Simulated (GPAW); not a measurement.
# A resonance of the S K edge of ZnS (F-43m) against bond length

The cell was scaled uniformly, with the atoms at fixed fractional places, and the S K spectrum of atom 2 (4 Zn at 2.34 Å (tetrahedral, site symmetry -43m) at V × 1) was computed each time (GPAW, LDA, full core hole (charged cell), 8-atom cell with 5.4 Å between holes, 5×5×5 k points, dipole transitions, Gaussian full width 0.9 eV up to 4 eV, rising linearly to 3.5 eV at 25 eV). One of the maxima over 12 eV that can be followed through the series is drawn at random; its energy counts from each run's own zero, the lowest empty level, and is refined by a parabola through three grid points.

| volume | nearest distance R (Å) | maximum (eV) |
| --- | --- | --- |
| V × 0.94 | 2.292 | ? |
| V × 0.97 | 2.316 | 16.01 |
| V × 1 | 2.340 | 15.82 |
| V × 1.03 | 2.363 | 15.65 |
| V × 1.06 | 2.386 | 15.49 |

The database entry behind the starting cell differs from later determinations by our own check (about 0.1 % short), so it need not match the best structure at ambient conditions.

A scattering resonance should follow E = a + b/R². Fit this to the given rows and predict the maximum at V × 0.94.

With x = 1/R²: 0.18643, 0.18263, 0.17909 and 0.17565 Å⁻², mean 0.18095; the mean of E is 15.743 eV. Σ(x − x̄)(E − Ē) = 0.003106 and Σ(x − x̄)² = 6.44e-05, so b = 48.2 eV Å² and a = 15.743 − 48.2 × 0.18095 = 7.01 eV. The line passes the given rows within 0.00 eV. At R = 2.292 Å, x = 0.19036 and E = 16.20 eV. The run gives 16.24 eV: the extrapolation misses by -0.04 eV, against a total move of 0.75 eV over the series. The offset a shouldn't be read as the rule's energy origin: the zero itself moves with volume. Over so small a range of R any smooth trend fits this form. The holes are only 5.4 Å apart, so the shape is probably not converged with cell size; no larger cell was run here. The mesh is coarse (0.23 Å⁻¹ between points), so small maxima may be mesh ripples.

Measured cost of this study's runs, whether or not they are used above (GPAW, LDA, ZnS, cutoff 430 eV), all on 4 MPI ranks of Arm Neoverse V2, shared host:

| run | atoms | k-mesh | spectrum's k-mesh | empty bands | core hole | wall time |
| --- | --- | --- | --- | --- | --- | --- |
| SCF | 2 | 8×8×8 | – | – | – | 3.3 s |
| core-level spectrum | 8 | 3×3×3 | 5×5×5 | 97 | FCH | 25 s |
| core-level spectrum | 8 | 3×3×3 | 5×5×5 | 91 | FCH | 23 s |
| core-level spectrum | 8 | 3×3×3 | 5×5×5 | 94 | FCH | 24 s |
| core-level spectrum | 8 | 3×3×3 | 5×5×5 | 100 | FCH | 25 s |
| core-level spectrum | 8 | 3×3×3 | 5×5×5 | 102 | FCH | 26 s |

[Hosts, paths, dates, database ids (printed as entryN), source tags and the programs' standing remarks are cut or masked in the printed files.]

[Lists of maxima count a maximum above −3 eV only where it reaches 4 % of the highest in the window and stands out from its surroundings by 2 % of it (1.5 % where it reaches 55 %); shoulders and weaker maxima are passed over, and of the rest the first, up to two pre-edge ones and the few strongest are named.]
